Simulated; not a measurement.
# BN (F-43m): largest Born charge in size, a third of the trace against strain, fitted and tested on a withheld row

System: BN (F-43m), 1 B and 1 N in the cell. From the study “BN (F-43m): modes against biaxial strain in the (001) plane”.

Method: DFT LDA, scalar-relativistic, plane waves, PAW; PAW set soft_1. Settings shared by all rows: cutoff 420 eV. The PAW files were made for PBE; the program adapts parts of them to the functional of the run, but their partial waves stay those of PBE, an approximation that was not tested in this session. Only the zone centre was solved, so an instability at another wavevector cannot show here.

Stress is positive in compression; energies are extrapolated to zero smearing, and E0 is that at rest; the axis is the normal of the plane; the edges not held and the atoms are relaxed in each cell.

The table, with one value held back:

```tsv
strain (%)	largest Born charge in size, a third of the trace (e)
-4	1.8574
-3	1.8606
-2	1.8650
-1	1.8705
0	1.8773
1	1.8853
2	?
3	1.9049
4	1.9165
```

Choose a law, fit it, and give the withheld largest Born charge in size, a third of the trace (strain = 2 %).

**Law.** No simple law fixes how Z* follows the strain; it is smooth while the state stays the same, so a cubic is fitted. In symbols, Z* = c0 + c1 x + c2 x² + c3 x³, x in %, with largest Born charge in size, a third of the trace in e.

**Fit.** Least squares on 8 rows gives c0 = 1.87731, c1 = 0.0073759, c2 = 6.0309e-4 and c3 = 7.1989e-7.

```tsv
strain (%)	computed	fit	computed − fit
-4	1.8574	1.85741	-0.00001
-3	1.8606	1.86059	0.00001
-2	1.8650	1.86496	0.00004
-1	1.8705	1.87054	-0.00004
0	1.8773	1.87731	-0.00001
1	1.8853	1.88529	0.00001
3	1.9049	1.90488	0.00002
4	1.9165	1.91651	-0.00001
```

At zero strain Z* changes by 0.393 % for each percent of strain.

**Prediction.** At strain = 2 % the law predicts 1.89448 e. The computed value is 1.8945 e, within one unit of its last digit of the prediction. The row lies between fitted rows, so this is an interpolation. The miss is of the size of the rounding of the printed values.

Measured cost of this study's runs, whether or not they are used above (LDA, BN, 2 atoms, cutoff 420 eV), all on 4 threads of AMD EPYC (Zen 3), shared host:

| run | k-mesh | runs | wall time |
| --- | --- | --- | --- |
| cell relaxation | 10×10×10 | 1 | 3.4 s |
| cell relaxation | 12×12×12 | 10 | 2.4 to 16 s each |
| DFPT phonons | 12×12×12 | 9 | 8.6 to 38 s each |

[Logs are printed without paths, hosts, clocks, repeated set-up lines and the standing remarks that a program may print on its own settings, such as how far it seeks lower states.]

[Hosts, paths, dates, database ids (printed as entryN), source tags and the programs' standing remarks are cut or masked in the printed files.]
